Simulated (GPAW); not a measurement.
CaH2O2 (P3m1) has these O sites:
A. atom 2: 1 H at 0.98 Å and 3 Ca at 2.48 Å (distorted tetrahedral, site symmetry 3m), then 3 H at 2.42 Å and 3 O at 2.94 Å
B. atom 3: 1 H at 0.98 Å and 3 Ca at 2.38 Å (4-fold, site symmetry 3m), then 3 H at 2.83 Å and 3 O at 2.94 Å

Their O K edges were computed (GPAW, LDA, full core hole (charged cell), 30-atom cell with 6.7 Å between holes, 4×4×3 k points, dipole transitions, Gaussian full width 0.9 eV up to 4 eV, rising linearly to 3.5 eV at 25 eV) and are given in random order.

On one photon-energy scale, from the lowest onset; each scaled to a mean of 1 over its first 20 eV.

```tsv
E (eV)	spectrum 1	spectrum 2
-2.00	0.00	0.00
-1.25	0.00	0.00
-0.50	0.01	0.02
0.25	0.77	0.54
1.00	2.91	1.18
1.75	1.69	1.53
2.50	1.44	1.74
3.25	0.56	1.25
4.00	0.72	1.55
4.75	2.30	2.11
5.50	1.30	1.59
6.25	0.60	0.98
7.00	0.74	0.69
7.75	0.98	0.71
8.50	1.13	0.75
9.25	1.19	0.82
10.00	1.19	0.97
10.75	1.06	1.03
11.50	0.83	0.88
12.25	0.66	0.68
13.00	0.54	0.55
13.75	0.45	0.52
14.50	0.45	0.60
15.25	0.51	0.75
16.00	0.58	0.87
16.75	0.67	0.94
17.50	0.78	0.97
18.25	0.88	0.95
19.00	0.93	0.88
19.75	0.90	0.79
20.50	0.83	0.75
21.25	0.79	0.74
22.00	0.78	0.73
22.75	0.77	0.69
23.50	0.75	0.63
24.25	0.72	0.60
25.00	0.72	0.61
25.75	0.74	0.65
26.50	0.79	0.70
27.25	0.83	0.74
28.00	0.86	0.76
28.75	0.86	0.78
29.50	0.83	0.77
30.25	0.77	0.76
31.00	0.70	0.74
```

Q: Which spectrum belongs to which site?

Spectrum 1 is B (onset at +0.25 eV, maxima 0.7 eV (2.92), 4.6 eV (2.38) and 9.4 eV (1.20) above its own zero). Spectrum 2 is A (onset at +0.00 eV, maxima 0.9 eV (1.21), 2.2 eV (1.92) and 4.8 eV (2.12) above its own zero).

Run times and hardware (GPAW, LDA, CaH2O2, cutoff 500 eV), all on 4 MPI ranks of Arm Neoverse V2, shared host:

| run | atoms | k-mesh | spectrum's k-mesh | empty bands | core hole | runs | wall time |
| --- | --- | --- | --- | --- | --- | --- | --- |
| SCF | 5 | 7×7×6 | – | – | – | 1 | 11 s |
| core-level spectrum | 30 | 3×3×2 | 4×4×3 | 216 | FCH | 2 | 9.5 to 13 min each |

[Banner, clock and machine lines of the logs are left out without a mark of their own.]

[Logs are printed without paths, hosts, clocks, repeated set-up lines and the standing remarks that a program may print on its own settings, such as how far it seeks lower states.]

[Hosts, paths, dates, database ids (printed as entryN), source tags and the programs' standing remarks are cut or masked in the printed files.]

[Lists of maxima count a maximum above −3 eV only where it reaches 4 % of the highest in the window and stands out from its surroundings by 2 % of it (1.5 % where it reaches 55 %); shoulders and weaker maxima are passed over, and of the rest the first, up to two pre-edge ones and the few strongest are named.]
